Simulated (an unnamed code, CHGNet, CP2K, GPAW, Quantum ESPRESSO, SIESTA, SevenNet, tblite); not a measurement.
# SIESTA on void in Rb2H4Pd (98 atoms): settings against a plane-wave reference

How do the settings of SIESTA change the result for void in Rb2H4Pd (98 atoms)? A plane-wave run serves as the yardstick.

Calculated with SIESTA 5.4.2; the method is named at each step.

In doubt: a PseudoDojo file used here is known to give poor structures and forces (steps 2, 3), which bears on pressures, cells, forces and phonons.

### Step 1. Starting point

The cell holds 98 atoms: 28 Rb, 56 H and 14 Pd. Cell: a = 11.654 Å, b = 11.654 Å, c = 16.990 Å, α = 90.0°, β = 90.0°, γ = 90.0°. It derives from Rb2H4Pd (P4_2/mnm (measured, COD)), repeated 2×2×2. P4_2/mnm (COD entry) Rb2H4Pd (cell 5.827, 5.827, 8.495, 90, 90, 90), 2 x 2 x 2 conventional cells, the 4 Rb, 8 H, 2 Pd nearest the centre removed; not relaxed, displaced by a Gaussian of 0.02 Å. Then every atom was moved at random, 0.02 Å r.m.s. a Cartesian component (hydrogen 0.6 of that). Nearest the centre at fractional (0.520, 0.540, 0.507): Rb44 at 3.77 Å, Rb31 at 3.90 Å, Rb68 at 3.92 Å, Rb55 at 4.05 Å, H73 at 4.66 Å, H48 at 4.73 Å, H37 at 4.81 Å, H74 at 4.91 Å.

The yardstick, on the same geometry:

| Quantity | Value |
| --- | --- |
| method | Kohn-Sham DFT, PBE, PAW, plane waves (unnamed code); cutoff 420 eV, Γ point, fermi-dirac smearing of 0.05 eV; PAW set soft_2 |
| r.m.s. force component | 0.3625 eV/Å |
| longest force | 2.057 eV/Å |
| pressure | 0.07884 GPa |
| SCF cycles | 18 |
| time | 39 s on 4 threads of Arm Neoverse V2, shared host |
| CPU time | 2.5 min |

### Step 2. PBE, DZP, shift 0.01 Ry, mesh 300 Ry

Method: Kohn-Sham DFT, PBE, PseudoDojo 0.4.1 norm-conserving pseudopotentials (converted to PSML), numerical atomic orbitals (DZP), diagonalisation.

The .psml files are PseudoDojo norm-conserving potentials that we converted to this format, checked against plane waves on the same files for H, C, O, Si, Ge and Ca alone.

Input file input.fdf:

```
SystemLabel cell
NumberOfAtoms 98
NumberOfSpecies 3
%block ChemicalSpeciesLabel
  1 37 Rb
  2 1 H
  3 46 Pd
%endblock ChemicalSpeciesLabel
LatticeConstant 1.0 Ang
%block LatticeVectors
  11.65400 0.00000 0.00000
  0.00000 11.65400 0.00000
  0.00000 0.00000 16.99000
%endblock LatticeVectors
PAO.BasisSize DZP
PAO.EnergyShift 0.01 Ry
XC.Functional GGA
XC.Authors PBE
MeshCutoff 300 Ry
%block kgrid_Monkhorst_Pack
  1 0 0 0.0
  0 1 0 0.0
  0 0 1 0.0
%endblock kgrid_Monkhorst_Pack
SolutionMethod diagon
OccupationFunction FD
ElectronicTemperature 580 K
SCF.Mixer.Method Pulay
SCF.Mixer.Weight 0.05
SCF.Mixer.History 8
SCF.Mix Hamiltonian
MaxSCFIterations 300
SCF.DM.Tolerance 1e-04
SCF.H.Tolerance 1.0e-3 eV
WriteForces T
Write.HirshfeldPop T
Write.VoronoiPop T
Write.DM F
Write.H F
XML.Write F
AtomicCoordinatesFormat Fractional
%block AtomicCoordinatesAndAtomicSpecies
  0.00074 0.24807 0.12778 1
  0.00180 0.25173 0.37561 1
  0.25216 0.99717 0.12575 1
  0.24938 0.00019 0.37471 1
  0.09791 0.10130 0.99647 2
  0.40160 0.39769 0.00031 2
  0.14830 0.35497 0.25006 2
  0.35064 0.14901 0.25095 2
  0.99915 0.00149 0.09948 2
  0.25342 0.24939 0.34700 2
  0.25133 0.24860 0.15115 2
  0.99794 0.00010 0.40023 2
  0.99851 0.99783 0.99603 3
  0.25092 0.24722 0.24904 3
  0.99980 0.25179 0.62605 1
  0.00030 0.24647 0.87609 1
  0.25098 0.99525 0.62492 1
  0.24961 0.00083 0.87710 1
  0.09755 0.10193 0.50016 2
  0.14681 0.34950 0.75297 2
  0.35137 0.15160 0.74741 2
  0.99831 0.00001 0.60027 2
  0.24739 0.25011 0.84879 2
  0.25098 0.24849 0.65262 2
  0.99952 0.00141 0.90249 2
  0.00358 0.99859 0.49820 3
  0.25127 0.25175 0.75006 3
  0.99806 0.74948 0.12491 1
  0.00124 0.74890 0.37220 1
  0.25723 0.50001 0.12580 1
  0.24985 0.49933 0.37479 1
  0.10129 0.60256 0.99920 2
  0.39541 0.89465 0.99873 2
  0.14816 0.85076 0.24860 2
  0.35475 0.65364 0.24755 2
  0.00208 0.50244 0.09846 2
  0.25195 0.75057 0.34782 2
  0.25286 0.75042 0.15118 2
  0.99909 0.50002 0.40143 2
  0.99832 0.50174 0.00184 3
  0.24762 0.75295 0.24933 3
  0.00141 0.75174 0.62451 1
  0.00043 0.75274 0.87396 1
  0.25036 0.50451 0.62688 1
  0.25316 0.49781 0.87664 1
  0.09857 0.60350 0.50123 2
  0.14754 0.85351 0.74737 2
  0.34937 0.64742 0.74886 2
  0.99742 0.49925 0.60030 2
  0.25187 0.75069 0.84961 2
  0.99999 0.49865 0.89915 2
  0.99932 0.49937 0.49980 3
  0.25577 0.74996 0.74587 3
  0.50087 0.24804 0.12626 1
  0.49955 0.24956 0.37632 1
  0.74897 0.99793 0.12679 1
[... 38 atom lines left out ...]
  0.85101 0.64430 0.75076 2
  0.75256 0.74888 0.85133 2
  0.50083 0.50066 0.90141 2
  0.75070 0.74844 0.74931 3
%endblock AtomicCoordinatesAndAtomicSpecies
```

Run with:

```console
$ OMP_NUM_THREADS=1 mpirun -np 2 siesta < input.fdf > output.txt
```

What it wrote:

```text
Version         : 5.4.2
reinit: System Name:
reinit: System Label: cell
initatom: Reading input for the pseudopotentials and atomic orbitals ----------
Species number:   1 Atomic number:   37 Label: Rb
Species number:   2 Atomic number:    1 Label: H
Species number:   3 Atomic number:   46 Label: Pd
Ground state valence configuration (from tables):   5s01  5p00  4d00  4f00
Ground state valence configuration (from tables):   1s01  2p00  3d00  4f00
Ground state valence configuration (from tables):   5s01  5p00  4d09  4f00
---- Processing specs for species: Rb
GGA--PBE XC_GGA_X_PBE--XC_GGA_C_PBE pb
Semicore shell(s) with  8 electrons included in the valence for Rb
---- Processing specs for species: H
GGA--PBE XC_GGA_X_PBE--XC_GGA_C_PBE pb
---- Processing specs for species: Pd
GGA--PBE XC_GGA_X_PBE--XC_GGA_C_PBE pb
Semicore shell(s) with  8 electrons included in the valence for Pd
Semicore shell(s): 4s 4p
Fallback to non-perturbative polarization scheme for Rb
Please see the manual if this is not desired in principle
Semicore shell(s): 4s 4p
Fallback to non-perturbative polarization scheme for Pd
Please see the manual if this is not desired in principle
H pseudopotential only contains V_ls up to l=1 -- lmxkb reset.
Pd pseudopotential only contains V_ls up to l=2 -- lmxkb reset.
Using PAO.SplitTailNorm
%block ChemicalSpeciesLabel
    1   37 Rb                      # Species index, atomic number, species label
    2    1 H                       # Species index, atomic number, species label
    3   46 Pd                      # Species index, atomic number, species label
%endblock ChemicalSpeciesLabel
%block PAO.Basis                 # Define Basis set
Rb                    4                    # Species label, number of l-shells
 n=4   0   1                         # n, l, Nzeta
   3.767
   1.000
 n=5   0   2                         # n, l, Nzeta
  10.297      7.969
   1.000      1.000
 n=4   1   1                         # n, l, Nzeta
   4.520
[...]
H                     1                    # Species label, number of l-shells
 n=1   0   2 P   1                   # n, l, Nzeta, Polarization, NzetaPol
   5.233      3.529
[...]
Pd                    5                    # Species label, number of l-shells
[...]
n=5   1   1                         # n, l, Nzeta
   7.504
   1.000
 n=4   2   2                         # n, l, Nzeta
   4.908      3.224
   1.000      1.000
%endblock PAO.Basis
coor:   Atomic-coordinates input format  =     Fractional
siesta: System type = bulk
initatomlists: Number of atoms, orbitals, and projectors:     98   798  1036
siesta: ******************** Simulation parameters ****************************
Total number of electrons:   560.000000
Total ionic charge:   560.000000
 Kpoints in:            1 . Kpoints trimmed:            1
siesta: k-grid: Number of k-points = 1
siesta: k-points from Monkhorst-Pack grid
siesta: k-cutoff (effective) =     5.827 Ang
siesta: k-point supercell and displacements
siesta: k-grid:     1     0     0      0.000
siesta: k-grid:     0     1     0      0.000
siesta: k-grid:     0     0     1      0.000
                     ====================================
                        Single-point calculation
                     ====================================
outcell: Unit cell vectors (Ang):
       11.654000    0.000000    0.000000
        0.000000   11.654000    0.000000
        0.000000    0.000000   16.990000
outcell: Cell vector modules (Ang)   :   11.654000   11.654000   16.990000
outcell: Cell angles (23,13,12) (deg):     90.0000     90.0000     90.0000
outcell: Cell volume (Ang**3)        :   2307.5090
Gamma-point calculation with interaction between periodic images
Some features might not work optimally:
e.g. DM initialization from atomic data
Gamma-point calculation with interaction between periodic images
Some features might not work optimally:
e.g. DM initialization from atomic data
new_DM -- step:     1
Initializing Density Matrix...
Attempting to read DM from file... Failed...
DM filled with atomic data:
InitMesh: MESH = 128 x 128 x 180 = 2949120
InitMesh: Mesh cutoff (required, used) =   300.000   310.213 Ry
stepf: Fermi-Dirac step function
        iscf     Eharris(eV)        E_KS(eV)     FreeEng(eV)     dDmax    Ef(eV) dHmax(eV)
   scf:    1   -72996.082020   -73081.760238   -73081.760238  1.250158 -5.385477 12.209223
   scf:    2   -73090.899362   -73086.424164   -73086.424302  0.023933 -5.245048 11.019667
   scf:    3   -72956.858011   -73061.084912   -73061.142191  1.238560 -4.878171 21.079714
[...]
scf:   10   -71518.037672   -72536.382891   -72536.462101  1.494128 -3.367489147.796140
[...]
scf:   75   -73108.698720   -73108.698741   -73108.808585  0.000093 -4.492736  0.001604
   scf:   76   -73108.698762   -73108.698752   -73108.808585  0.000046 -4.492773  0.000511
SCF Convergence by DM+H criterion
max |DM_out - DM_in|         :     0.0000459937
max |H_out - H_in|      (eV) :     0.0005109557
SCF cycle converged after 76 iterations
Using DM_out to compute the final energy and forces
siesta: E_KS(eV) =           -73108.6988
siesta: E_KS - E_eggbox =    -73108.6988
siesta: Atomic forces (eV/Ang):
     1   -0.017467    0.047541   -0.056644
     2   -0.344866    0.240941   -0.012828
     3   -0.066025   -0.009531   -0.006103
[...]
97    0.020568   -0.042376    0.108932
    98   -0.194967   -0.067941    1.798068
----------------------------------------
   Tot   -0.001302   -0.005871    0.004094
----------------------------------------
   Max    1.966458
   Res    0.383145    sqrt( Sum f_i^2 / 3N )
----------------------------------------
   Max    1.966458    constrained
Stress tensor Voigt[x,y,z,yz,xz,xy] (kbar):       -5.14       -6.90        2.89        0.35       -0.53        0.89
(Free)E + p*V (eV/cell)   -73104.4157
Target enthalpy (eV/cell)   -73108.8086
siesta: Program's energy decomposition (eV):
siesta: Ebs     =    -13137.801519
siesta: Eions   =     92621.194681
siesta: Ena     =     10146.087508
siesta: Ekin    =     23566.924347
siesta: Enl     =      -471.833070
siesta: DEna    =       190.868094
siesta: DUscf   =        33.248619
siesta: Ex      =    -13072.077218
siesta: Ec      =      -880.722352
siesta: Exc     =    -13952.799570
siesta: Eharris =    -73108.698762
siesta: Etot    =    -73108.698752
siesta: FreeEng =    -73108.808585
siesta: Final energy (eV):
siesta:  Band Struct. =  -13137.801519
siesta:       Kinetic =   23566.924347
siesta:       Hartree =   32221.302310
siesta:         Exch. =  -13072.077218
siesta:         Corr. =    -880.722352
siesta:   Exch.-corr. =  -13952.799570
siesta:  Ion-electron =  -89828.480253
siesta:       Ion-ion =  -25115.645586
siesta:         Total =  -73108.698752
siesta:         Fermi =      -4.492773
siesta: Stress tensor (static) (eV/Ang**3):
siesta:    -0.003206    0.000553   -0.000333
siesta:     0.000553   -0.004308    0.000220
siesta:    -0.000333    0.000220    0.001802
siesta: Cell volume =       2307.509015 Ang**3
siesta: Pressure (static):
siesta:                Solid            Molecule  Units
siesta:           0.00002073         -0.00004621  Ry/Bohr**3
siesta:           0.00190372         -0.00424315  eV/Ang**3
siesta:           3.05009365         -6.79828050  kBar
    Orbital volume contribution        =          88.969673 eV
    (Free)E + p_basis*V_orbitals       =      -73019.838911 eV
    (Free)Eharris+ p_basis*V_orbitals  =      -73019.838922 eV
Hirshfeld Atomic Populations:
Atom #   charge [q] valence [e]  Species
     1     0.356186    8.643814  Rb
     2     0.333666    8.666334  Rb
     3     0.353252    8.646748  Rb
[...]
5    -0.157395    1.157395  H
     6    -0.157889    1.157889  H
     7    -0.163612    1.163612  H
[...]
13    -0.064951   18.064951  Pd
    14    -0.067485   18.067485  Pd
[...]
26    -0.066665   18.066665  Pd
[...]
--------------------
 Total    -0.000024
Voronoi Atomic Populations:
Atom #   charge [q] valence [e]  Species
[...]
90     0.209986   17.790014  Pd
    91     0.275693    8.724307  Rb
    92     0.276238    8.723762  Rb
[...]
96    -0.075744    1.075744  H
    97    -0.185229    1.185229  H
    98     0.195220   17.804780  Pd
--------------------
 Total    -0.000023
```

Banners, paths, timers and routine set-up lines are dropped from the logs unmarked, and long logs keep their key lines alone; longer cuts are marked.

Compared with the plane-wave run:

```yaml
r_m_s_force_component: 0.3831 eV/Å
r_m_s_difference_of_force_components: 34.66 meV/Å
longest_difference_of_force_vectors: 181.6 meV/Å
force_difference_over_r_m_s_force: 9.562 %
slope_of_forces_against_the_reference_s: 1.054
correlation_of_force_components: 0.9972
pressure: 0.3051 GPa
pressure_difference: 0.2263 GPa
```

Length of the force difference by element (eV/Å):

| element | atoms | mean | most |
| --- | --- | --- | --- |
| H | 56 | 0.037 | 0.094 |
| Pd | 14 | 0.098 | 0.18 |
| Rb | 28 | 0.049 | 0.095 |

A closer look about Rb17, which has 6 bonded neighbours where the commonest count for Rb is 8: 10 atoms, nearest first, numbered in the order of the input, with positions taken from that point.

| atom | x | y | z | distance (Å) | bonds | Hirshfeld charge (e) | Fx | Fy | Fz (eV/Å) |
| --- | --- | --- | --- | --- | --- | --- | --- | --- | --- |
| Rb17 | 0.00 | 0.00 | 0.00 | 0.00 | 6 | 0.35 | 0.34 | 0.08 | 0.02 |
| H47 | -1.21 | -1.65 | 2.08 | 2.92 | 5 | -0.18 | 0.42 | -0.29 | -0.15 |
| H76 | 2.93 | 0.06 | -0.46 | 2.96 | 3 | -0.24 | -0.01 | 0.22 | 0.07 |
| H22 | -2.94 | 0.06 | -0.42 | 2.97 | 5 | -0.17 | 0.16 | -0.04 | -0.72 |
| H24 | 0.00 | 2.95 | 0.47 | 2.99 | 5 | -0.17 | 0.05 | 0.15 | -0.17 |
| H21 | 1.17 | 1.82 | 2.08 | 3.00 | 5 | -0.15 | 0.00 | 0.01 | 0.11 |
| H19 | -1.79 | 1.24 | -2.12 | 3.04 | 5 | -0.16 | 0.33 | 0.13 | -0.05 |
| Pd53 | 0.06 | -2.86 | 2.05 | 3.52 | 3 | -0.06 | -0.74 | 0.58 | 1.61 |
| Pd26 | -2.88 | 0.04 | -2.15 | 3.60 | 4 | -0.07 | -0.65 | -0.19 | 0.64 |
| Pd27 | 0.00 | 2.99 | 2.13 | 3.67 | 4 | -0.07 | -0.18 | -0.01 | 0.24 |

Forces lie 9.6 % from the reference's; the SCF took 76 steps.

### Step 3. PBEsol, DZP, shift 0.01 Ry, mesh 300 Ry

Method: Kohn-Sham DFT, PBEsol, PseudoDojo 0.4.1 norm-conserving pseudopotentials (converted to PSML), numerical atomic orbitals (DZP), diagonalisation.

The pseudopotential files are exchanged too: the .psml files are now those for PBEsol.

Edit input.fdf of step 2 so:

```diff
@@ -17,3 +17,3 @@
 XC.Functional GGA
-XC.Authors PBE
+XC.Authors PBEsol
 MeshCutoff 300 Ry
```

What it wrote:

```text
Version         : 5.4.2
reinit: System Name:
reinit: System Label: cell
initatom: Reading input for the pseudopotentials and atomic orbitals ----------
Species number:   1 Atomic number:   37 Label: Rb
Species number:   2 Atomic number:    1 Label: H
Species number:   3 Atomic number:   46 Label: Pd
Ground state valence configuration (from tables):   5s01  5p00  4d00  4f00
Ground state valence configuration (from tables):   1s01  2p00  3d00  4f00
Ground state valence configuration (from tables):   5s01  5p00  4d09  4f00
---- Processing specs for species: Rb
[... lines left out ...]
        iscf     Eharris(eV)        E_KS(eV)     FreeEng(eV)     dDmax    Ef(eV) dHmax(eV)
[... lines left out ...]
SCF Convergence by DM+H criterion
[... lines left out ...]
SCF cycle converged after 65 iterations
[... lines left out ...]
   Max    2.132727
[... lines left out ...]
   Max    2.132727    constrained
Stress tensor Voigt[x,y,z,yz,xz,xy] (kbar):        4.83        3.18       14.62        0.38       -0.56        0.68
[... lines left out ...]
siesta: FreeEng =    -72831.943487
[... lines left out ...]
siesta:         Fermi =      -4.574003
[... lines left out ...]
siesta:     0.000423    0.001987    0.000236
siesta:    -0.000347    0.000236    0.009124
siesta: Cell volume =       2307.509015 Ang**3
siesta: Pressure (static):
siesta:                Solid            Molecule  Units
siesta:          -0.00005127         -0.00013292  Ry/Bohr**3
siesta:          -0.00470751         -0.01220409  eV/Ang**3
siesta:          -7.54226612        -19.55311487  kBar
    Orbital volume contribution        =          88.517546 eV
    (Free)E + p_basis*V_orbitals       =      -72743.425941 eV
    (Free)Eharris+ p_basis*V_orbitals  =      -72743.425941 eV
Hirshfeld Atomic Populations:
Atom #   charge [q] valence [e]  Species
     1     0.344886    8.655114  Rb
     2     0.321674    8.678326  Rb
     3     0.341506    8.658494  Rb
[...]
5    -0.150475    1.150475  H
     6    -0.151017    1.151017  H
     7    -0.156193    1.156193  H
[...]
13    -0.069110   18.069110  Pd
    14    -0.072398   18.072398  Pd
[...]
26    -0.071979   18.071979  Pd
[...]
--------------------
 Total     0.000008
Voronoi Atomic Populations:
Atom #   charge [q] valence [e]  Species
[...]
90     0.210286   17.789714  Pd
    91     0.270880    8.729120  Rb
    92     0.271391    8.728609  Rb
[...]
96    -0.073843    1.073843  H
    97    -0.184188    1.184188  H
    98     0.195875   17.804125  Pd
--------------------
 Total     0.000008
```

Numbers from this run, and their distance from the reference:

* r.m.s. force component: 0.4037 eV/Å
* r.m.s. difference of force components: 56.09 meV/Å
* longest difference of force vectors: 287.6 meV/Å
* force difference over r.m.s. force: 15.48 %
* slope of forces against the reference's: 1.108
* correlation of force components: 0.995
* pressure: -0.7543 GPa
* pressure difference: -0.8331 GPa

Against the first run (9.6 %), the force difference from the reference is 15 %; the model has changed, so this is no error of the program alone.

(Continued in part 2 of 2.)

[Also dropped from logs without a mark: logging warnings of Python, and SIESTA's first energy breakdown and zero terms.]

[Logs are printed without paths, hosts, clocks, repeated set-up lines and the standing remarks that a program may print on its own settings, such as how far it seeks lower states.]

[Hosts, paths, dates, database ids (printed as entryN), source tags and the programs' standing remarks are cut or masked in the printed files.]

[This study's Quantum ESPRESSO runs used version 7.5.]
